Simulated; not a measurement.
Entries from a set of simulations; values are calculated unless marked as measured.

**Co (hcp): relaxation for a chemical potential**

The structure is hexagonal, space group P6_3/mmc (No. 194). Conventional cell: a = 2.429 Å, b = 2.429 Å, c = 3.919 Å, α = 90.00°, β = 90.00°, γ = 120.00°. Nearest to Co lie 12 Co at 2.41 to 2.43 Å.

```yaml
method: plane-wave PAW DFT, LDA; relaxation of a reference phase for chemical potentials; PAW set soft_1
program: unnamed code
settings: cutoff 420 eV, 18×18×10 k-mesh, smearing width 0.05 eV, PAW set soft 1, starting moments 1.7 1.7 μB
cost: 1 run, 67 s in all on 2 threads of Arm Neoverse V2, shared host (the runs of this entry)
notes: The run is spin-polarised, with a total moment of 3.05 μB a cell (absolute 3.24).
volume_per_atom_start_and_end: 11.07 and 10.01 Å³
cell_vectors_at_the_end_lengths: 2.429, 2.429, 3.919 Å
total_moment_per_atom: 1.52 μB
```

The cell shrank by 9.6 % in volume. The energy per atom is on the program's own zero and has a meaning only in differences between runs alike.

[Logs are printed without paths, hosts, clocks, repeated set-up lines and the standing remarks that a program may print on its own settings, such as how far it seeks lower states.]

[Hosts, paths, dates, database ids (printed as entryN), source tags and the programs' standing remarks are cut or masked in the printed files.]
